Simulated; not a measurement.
# V_Cl in ThCl4 (I4_1/amd): charge-transition levels and formation energies

Wanted: the transition levels of a vacancy in ThCl4 (I4_1/amd), from a cell of 40 host atoms with 1 Cl taken out.

Method: place-levels on PBEsol runs: charge-transition levels and formation energies with image-charge correction and potential alignment at the atomic sites.

Most raw output is cut from this account.

**1. Set-up**

The cell holds 39 atoms: 8 Th and 31 Cl. Its edges and angles: a = 11.295 Å, b = 11.295 Å, c = 11.947 Å, α = 58.1°, β = 58.1°, γ = 63.9°. It derives from ThCl4 (space group I4_1/amd). Nearest the centre at fractional (0.621, 0.306, 0.694): Th7 at 2.71 Å, Th4 at 2.89 Å, Cl35 at 3.13 Å, Cl23 at 3.16 Å, Cl18 at 3.46 Å, Cl29 at 3.46 Å, Cl38 at 3.61 Å, Cl15 at 3.61 Å.

The host's dielectric constants go in as inputs: (4.06, 4.06, 3.65) for the electrons alone, (11.69, 11.69, 6.61) with the ions, from a response run on this crystal (DFPT, PBEsol) at that run's own cell.

The cell's shortest repeat is 11.3 Å.

**2. The runs of each charge state**

A transition level is the Fermi level at which two charge states cost the same, so each charge needs its own total energy, at its own relaxed structure.

Random displacements of about 0.08 Å break the site symmetry at the start, so that the relaxation can reach a distorted minimum if there is one. Forces are taken at the zone centre alone. The cell holds 1 electron more than the neutral one, with a uniform background that keeps it neutral on the whole.

The sampling was tested on the host first: at the k-points planned (1x1x1 Gamma-centred) its energy lies 0.000 eV an atom from the dense-mesh value, under the bound of 0.02 eV set for this test; that bounds the host's error, not the defect's.

One state's input; the others differ in charge, spin, start and seed, and in occupations where the table says so.

File qm1.relax/input.yaml:

```yaml
crystal:
  lattice:
    - [0.0, 8.44763865, 7.49706721]
    - [8.44763865, 0.0, 7.49706721]
    - [8.44763865, 8.44763865, 0.0]
  atoms:
    - { symbol: Th, position: [0.125, 0.625, 0.875] }
    - { symbol: Th, position: [0.375, 0.875, 0.125] }
    - { symbol: Th, position: [0.625, 0.125, 0.375] }
    - { symbol: Th, position: [0.875, 0.375, 0.625] }
    - { symbol: Th, position: [0.0, 0.0, 0.0] }
    - { symbol: Th, position: [0.25, 0.25, 0.25] }
    - { symbol: Th, position: [0.5, 0.5, 0.5] }
    - { symbol: Th, position: [0.75, 0.75, 0.75] }
    - { symbol: Cl, position: [0.12067919, 0.80618994, 0.19381006] }
    - { symbol: Cl, position: [0.37067919, 0.05618994, 0.44381006] }
    - { symbol: Cl, position: [0.87067919, 0.55618994, 0.94381006] }
    - { symbol: Cl, position: [0.24567919, 0.43118994, 0.75432081] }
    - { symbol: Cl, position: [0.49567919, 0.68118994, 0.00432081] }
    - { symbol: Cl, position: [0.74567919, 0.93118994, 0.25432081] }
    - { symbol: Cl, position: [0.99567919, 0.18118994, 0.50432081] }
    - { symbol: Cl, position: [0.12932081, 0.44381006, 0.37067919] }
    - { symbol: Cl, position: [0.37932081, 0.69381006, 0.62067919] }
    - { symbol: Cl, position: [0.62932081, 0.94381006, 0.87067919] }
    - { symbol: Cl, position: [0.87932081, 0.19381006, 0.12067919] }
    - { symbol: Cl, position: [0.00432081, 0.81881006, 0.68118994] }
    - { symbol: Cl, position: [0.25432081, 0.06881006, 0.93118994] }
    - { symbol: Cl, position: [0.50432081, 0.31881006, 0.18118994] }
    - { symbol: Cl, position: [0.75432081, 0.56881006, 0.43118994] }
    - { symbol: Cl, position: [0.06881006, 0.25432081, 0.74567919] }
    - { symbol: Cl, position: [0.31881006, 0.50432081, 0.99567919] }
    - { symbol: Cl, position: [0.56881006, 0.75432081, 0.24567919] }
    - { symbol: Cl, position: [0.81881006, 0.00432081, 0.49567919] }
    - { symbol: Cl, position: [0.19381006, 0.87932081, 0.80618994] }
    - { symbol: Cl, position: [0.44381006, 0.12932081, 0.05618994] }
    - { symbol: Cl, position: [0.69381006, 0.37932081, 0.30618994] }
    - { symbol: Cl, position: [0.94381006, 0.62932081, 0.55618994] }
    - { symbol: Cl, position: [0.05618994, 0.37067919, 0.12932081] }
    - { symbol: Cl, position: [0.30618994, 0.62067919, 0.37932081] }
    - { symbol: Cl, position: [0.55618994, 0.87067919, 0.62932081] }
    - { symbol: Cl, position: [0.80618994, 0.12067919, 0.87932081] }
    - { symbol: Cl, position: [0.18118994, 0.99567919, 0.31881006] }
    - { symbol: Cl, position: [0.43118994, 0.24567919, 0.56881006] }
    - { symbol: Cl, position: [0.68118994, 0.49567919, 0.81881006] }
    - { symbol: Cl, position: [0.93118994, 0.74567919, 0.06881006] }
  host:
    repeats: [1, 1, 1]
    atoms:
      - { symbol: Th, position: [0.125, 0.625, 0.875] }
      - { symbol: Th, position: [0.375, 0.875, 0.125] }
      # ... 38 more atoms of the perfect host
total_charge: -1
basis:
  ecutwfc: 420
  xc_grid: 2
hamiltonian:
  xc: pbesol
kpoints:
  mp_grid: { grid: [1, 1, 1] }
scf:
  occupations: { method: fixed }
  max_iter: 60
output:
  forces: true
  charged_corrections:
    epsilon: [4.06, 4.06, 3.65]
    static_epsilon: [11.69, 11.69, 6.61]
    defect_position: [0.620679, 0.30619, 0.69381]
relax:
  f_tol: 0.03
  max_steps: 80
  random_displacement: { amplitude: 0.08, seed: 7000 }
checkpoint:
  write: "../qm1.relax.run"
  compress: false
  write_wavefunctions: true
  write_every: 100000
```

Run with:

```console
$ dft run input.yaml --threads 4 --pin off --max-ram 7536MiB --backend cpu --events-out ev --progress --plain --runs-dir out
```

The relaxed structure is kept and the sampling changed to a 2×2×2 shifted mesh.

The run of this state that the levels use, under PBEsol:

File qm1.point/input.yaml:

```yaml
crystal:
  checkpoint: "../qm1.relax.run"
  host: checkpoint
total_charge: -1
basis:
  ecutwfc: 420
  xc_grid: 2
hamiltonian:
  xc: pbesol
kpoints:
  mp_grid: { grid: [2, 2, 2], shift: [0.5, 0.5, 0.5] }
scf:
  occupations: { method: fermi_dirac, width: 0.01 }
  max_iter: 60
output:
  forces: true
  eigenvalues: true
  charged_corrections:
    epsilon: [4.06, 4.06, 3.65]
    static_epsilon: [11.69, 11.69, 6.61]
    defect_position: [0.620679, 0.30619, 0.69381]
  eigenstates: { localisation: true }
  populations: true
  band_densities: [{ bands: [v1, v1] }, { bands: [c1, c1] }]
  write_density: true
  write_potential: true
  volumetric_format: npy
  elf: true
checkpoint:
  read: "../qm1.relax.run"
  write: "../qm1.point.run"
  compress: false
  write_wavefunctions: false
  write_every: 100000
```

Relaxations under PBEsol at the zone centre alone; times on 4 threads of Arm Neoverse V1, shared host:

```tsv
charge	moment (μB)	occupations	outcome	steps	largest displacement against the far atoms (Å)	time
−1	0	fixed	converged	7	0.32	49 s
0	1	fixed	converged	6	0.25	74 s
+1	0	fixed	converged	9	0.98	39 s
−1	2	fixed	converged	6	0.26	1.8 min
```

Single points under PBEsol at a 2×2×2 shifted mesh; times on 4 threads of Arm Neoverse V1, shared host:

```tsv
charge	moment (μB)	occupations	outcome	time
−1	0	fermi-dirac	converged	83 s
0	1	fermi-dirac	converged	1.8 min
+1	0	fermi-dirac	converged	50 s
−1	2	fermi-dirac	converged	3.6 min
```

Distances (Å) from the ideal centre to the nearest atoms after relaxation with PBEsol:

```tsv
charge	moment (μB)	1.	2.	3.	4.	5.	6.
−1	0	Th 2.64	Th 2.93	Cl 3.02	Cl 3.11	Cl 3.33	Cl 3.34
−1	2	Th 2.71	Cl 2.99	Cl 3.00	Th 3.01	Cl 3.36	Cl 3.36
0	1	Th 2.74	Cl 2.93	Cl 3.03	Th 3.08	Cl 3.36	Cl 3.37
+1	0	Cl 2.23	Th 2.94	Cl 3.01	Th 3.30	Cl 3.32	Cl 3.38
```

**3. Levels against the band edges, PBEsol**

A charged cell interacts with its images and the background, and its potential has another zero than the host's. place-levels removes the first by a point-charge model, screened by the static dielectric constant since the ions have relaxed around the charge, and the second by comparing potentials at atoms far from the defect.

The host is a run of the defect-free crystal in the same cutoffs, grids and k-points, so that basis and sampling errors cancel in part in the differences. Its band edges come from a run of the primitive cell that searches the zone for them. Chemical potentials are energies per atom of Cl (Cl2 molecule), run with the same functional and cutoff.

File levels.point.yaml:

```yaml
host:
  run: host.point.run
  levels_from: { run: edges.point.run }
states: [qm1.point.run, q0_M1.point.run, qp1.point.run, qm1_M2.point.run]
geometry_from:
  qm1.point.run: qm1.relax.run
  q0_M1.point.run: q0_M1.relax.run
  qp1.point.run: qp1.relax.run
  qm1_M2.point.run: qm1_M2.relax.run
  host.point.run: host.relax.run
chemical_potentials:
  Cl:
    energy: -1060.711994
    dataset: "<sha256 of the dataset>"
epsilon: [4.06, 4.06, 3.65]
static_epsilon: [11.69, 11.69, 6.61]
vertical:
  - { from: qm1.point.run, to: qm1.point_neutral.run }
  - { from: qp1.point.run, to: qp1.point_neutral.run }
  - { from: qm1_M2.point.run, to: qm1_M2.point_neutral.run }
```

Run with:

```console
$ dft place-levels levels.point.yaml -- --threads 4 --pin off --max-ram 7536MiB
```

It took 0.43 s on 4 threads of Arm Neoverse V1, shared host.

Under PBEsol the gap is 3.72 eV, (+1/0) 3.61, (0/−1) 3.72 (with band filling) eV.

Levels between the charges placed, in eV above the valence top:

```tsv
	gap (eV)	(+1/0)	(0/−1)
PBEsol	3.72	3.61	3.72
```

Corrections by state:

```tsv
charge	moment (μB)	image terms and alignment (eV)	band filling (eV)	ε used	over the lowest of its charge, as the program ranks them, band filling apart (eV)
+1	0.0	-0.018	-	principal values (6.61, 11.69, 11.69)	0.000
0	1.0	0.000	-	-	0.000
−1	2.0	0.282	-0.251	principal values (6.61, 11.69, 11.69)	0.000
−1	0.0	0.320	-	principal values (6.61, 11.69, 11.69)	0.121
```

The charged structures listed were also run neutral, and place-levels reads from each pair, by the potential or the spins, how wide the charge is by which they differ; that can be the carrier of either run.

```tsv
charge	rms radius (Å)	spread where it is widest against the cell (Å)	wide from (Å)	reading
+1	5.6	4.04	1.62	wide
−1	6.8	4.51	1.62	wide
```

The neutral runs of these pairs need not share the spin of the lowest neutral state, and very wide values only mean spread over the cell.

From the program's caveats on the states, each cut to its opening words:

- charge +1: it parts from the run at its places by a charge that spreads by about 4 Å along one vector (1.6 Å or more is wide), by its potential at epsilon [4.06, 4.06, [...]
- charge +1: the far atoms show a dipole or second moment of the defect's charge, for which the correction takes or leaves out 0.103 eV: further moments aren't read, and [...]
- charge +1: its displacements don't fall off away from the defect: farther atoms stand 0.095 Å off the host's places
- charge 0 (1 μB): the far atoms show a dipole or second moment of the defect's charge, for which the correction takes or leaves out 0.165 eV: further moments aren't read, and [...]
- charge 0 (1 μB): its displacements don't fall off away from the defect: farther atoms stand 0.09 Å off the host's places
- charge −1 (2 μB): it parts from the run at its places by a charge that spreads by about 4.5 Å along one vector (1.6 Å or more is wide), by its potential at epsilon [4.06, 4.06, [...]
- charge −1 (2 μB): a band-filling correction moves a carrier to the host's band edge, which changes its energy by -0.251 eV
- charge −1 (2 μB): the far atoms show a dipole or second moment of the defect's charge, for which the correction takes or leaves out 0.387 eV: further moments aren't read, and [...]
- charge −1 (2 μB): its displacements don't fall off away from the defect: farther atoms stand 0.087 Å off the host's places
- charge −1: it parts from the run at its places by a charge that spreads by about 2.2 Å along one vector (1.6 Å or more is wide), by the spins about the atoms, where the [...]
- charge −1: the far atoms show a dipole or second moment of the defect's charge, for which the correction takes or leaves out 0.152 eV: further moments aren't read, and [...]
- charge −1: its displacements don't fall off away from the defect: farther atoms stand 0.126 Å off the host's places

Chemical potentials of the elements' reference phases, run alike. Formation energy by charge state (elemental references; gap 3.72 eV):

```tsv
charge	at valence top (eV)	at conduction bottom (eV)	correction included (eV)
+1	0.31	4.03	-0.02
0	3.92	3.92	0.00
−1	7.64	3.92	0.03
```

| Fermi level (eV) | lowest formation energy (eV) |
| --- | --- |
| 0.00 | 0.31 |
| 0.34 | 0.64 |
| 0.68 | 0.98 |
| 1.01 | 1.32 |
| 1.35 | 1.66 |
| 1.69 | 2.00 |
| 2.03 | 2.34 |
| 2.37 | 2.67 |
| 2.71 | 3.01 |
| 3.04 | 3.35 |
| 3.38 | 3.69 |
| 3.72 | 3.92 |

**4. The same at the relaxations' own k-points**

The relaxations' own energies give the levels at their sampling, for comparison.

File levels.relax_mesh.yaml:

```yaml
host:
  run: host.relax.run
  levels_from: { run: edges.relax.run }
states: [qm1.relax.run, q0_M1.relax.run, qp1.relax.run, qm1_M2.relax.run]
chemical_potentials:
  Cl:
    energy: -1060.711994
    dataset: "<sha256 of the dataset>"
```

Run with:

```console
$ dft place-levels levels.relax_mesh.yaml -- --threads 4 --pin off --max-ram 7536MiB
```

The job ended after 0.14 s (4 threads).

Levels between neighbouring charges, in eV above the valence top:

```tsv
	gap (eV)	(+1/0)	(0/−1)
the zone centre alone	3.72	3.60	3.72
a 2×2×2 shifted mesh	3.72	3.61	3.72
```

Going from the zone centre alone to a 2×2×2 shifted mesh moves the levels that carry no band-filling term by up to 0.01 eV and formation energies against the elements by up to 0.01 eV; band-filling terms, which differ between samplings, are in these energies.

**5. place-levels, r2SCAN**

r2SCAN on the same structure is run to see how far the result rests on the functional, though not on the errors that semilocal functionals share; the sampling changes too, to the zone centre alone, so differences hold both changes.

qm1.r2scan/input.yaml, as its differences from qm1.point/input.yaml of step 2:

```diff
@@ -5,8 +5,8 @@
 basis:
-  ecutwfc: 420
+  ecutwfc: 500
   xc_grid: 2
 hamiltonian:
-  xc: pbesol
+  xc: r2scan
 kpoints:
-  mp_grid: { grid: [2, 2, 2], shift: [0.5, 0.5, 0.5] }
+  mp_grid: { grid: [1, 1, 1] }
 scf:
@@ -29,4 +29,3 @@
 checkpoint:
-  read: "../qm1.relax.run"
-  write: "../qm1.point.run"
+  write: "../qm1.r2scan.run"
   compress: false
```

Wall time 25 s (4 threads); peak memory 1.6 GiB.

File levels.r2scan.yaml:

```yaml
host:
  run: host.r2scan.run
  levels_from: { run: edges.r2scan.run }
states: [qm1.r2scan.run, q0_M1.r2scan.run, qp1.r2scan.run, qm1_M2.r2scan.run]
geometry_from:
  qm1.r2scan.run: qm1.relax.run
  q0_M1.r2scan.run: q0_M1.relax.run
  qp1.r2scan.run: qp1.relax.run
  qm1_M2.r2scan.run: qm1_M2.relax.run
  host.r2scan.run: host.relax.run
chemical_potentials:
  Cl:
    energy: -1083.517615
    dataset: "<sha256 of the dataset>"
```

Run with:

```console
$ dft place-levels levels.r2scan.yaml -- --threads 4 --pin off --max-ram 7536MiB
```

It took 0.25 s on 4 threads.

Under r2SCAN the gap is 4.28 eV, (+1/0) 3.82, (0/−1) 4.28 (with band filling) eV.

**6. What a wrong or other choice does**

In this try the input is made faulty on purpose, to show what that does.

A choice is tested by changing it alone.

levels.try0.yaml is levels.point.yaml with these lines changed:

```diff
-epsilon: [4.06, 4.06, 3.65]
-static_epsilon: [11.69, 11.69, 6.61]
+epsilon: 1.0001
+static_epsilon: 1.0001
```

Run with:

```console
$ dft place-levels levels.try0.yaml -- --threads 4 --pin off --max-ram 7536MiB
```

Elapsed: 0.43 s, on 4 threads of Arm Neoverse V1, shared host.

The change: no screening of the image charge.

Levels in eV above the valence top; the changed ones are not the defect's:

```tsv
	gap (eV)	(+1/0)	(0/−1)
changed	3.72	2.40	3.72
as set up	3.72	3.61	3.72
```

The largest shift is 1.21 eV, band-filling terms included.

**7. The ladder**

Levels between neighbouring charges, in eV above each run's own valence top:

```tsv
	gap (eV)	(+1/0)	(0/−1)	CPU time a state at this stage (restarts are quicker than cold starts)
PBEsol, 2×2×2 shifted mesh	3.72	3.61	3.72	7.3 min
r2SCAN on PBEsol structures, zone centre alone	4.28	3.82	4.28	3.5 min
```

**8. Summary of results**

```json
{"gap of the host": "3.72 eV (PBEsol)", "level (plus 1/0)": "3.61 eV above the valence top", "level (0/minus 1)": "3.72 eV above the valence top, at the conduction bottom (3.97 eV above the valence top without the band-filling term)", "lowest of the charges placed, just above the valence top (0.02 eV)": "+1", "lowest of the charges placed, just below the conduction bottom (0.02 eV)": "0", "lowest formation energy at mid-gap of the charges run, elemental references": "2.17 eV"}
```

What this shows: Of the charges placed (−1, 0 and +1), the lowest changes at 3.61 eV (+1/0) above the valence top, in a gap of 3.72 eV. (+1/0) lies 0.11 eV from a band edge, less than the doubt on such levels. Charges above +1 were not placed, so these runs say nothing of levels that involve them. States placed: +1 at 0 μB; 0 at 1 μB; −1 at 2 μB and 0 μB. Other spin states or structures, where not listed, weren't placed. The program finds carriers beyond a band edge of the host and adds a band-filling term at charge −1 (-0.25 eV); steps to such a charge show no bound level, and a defect level inside a band would be read the same way. Going from the zone centre alone to a 2×2×2 shifted mesh moves the levels that carry no band-filling term by up to 0.01 eV and formation energies against the elements by up to 0.01 eV; band-filling terms, which differ between samplings, are in these energies. Keep in mind: PBEsol makes the gap too small and tends to spread out bound carriers; where a gas molecule sets a chemical potential or the host's formation energy, its binding is uncorrected; spin–orbit coupling, which can matter with heavy atoms, is left out; force components of up to 0.13 eV/Å remain in a run at the final settings.

[Logs are printed without paths, hosts, clocks, repeated set-up lines and the standing remarks that a program may print on its own settings, such as how far it seeks lower states.]

[Hosts, paths, dates, database ids (printed as entryN), source tags and the programs' standing remarks are cut or masked in the printed files.]

[Where a table of states has a column of steps, it counts the stored structures, which are thinned; the runs took as many ionic steps or more.]

[A defect's name tells the site on which it was built; relaxed atoms can leave that site.]

[For some hosts the program warned that the k-mesh of the response run may be too coarse for force constants and the static dielectric constant; such warnings are not shown here.]
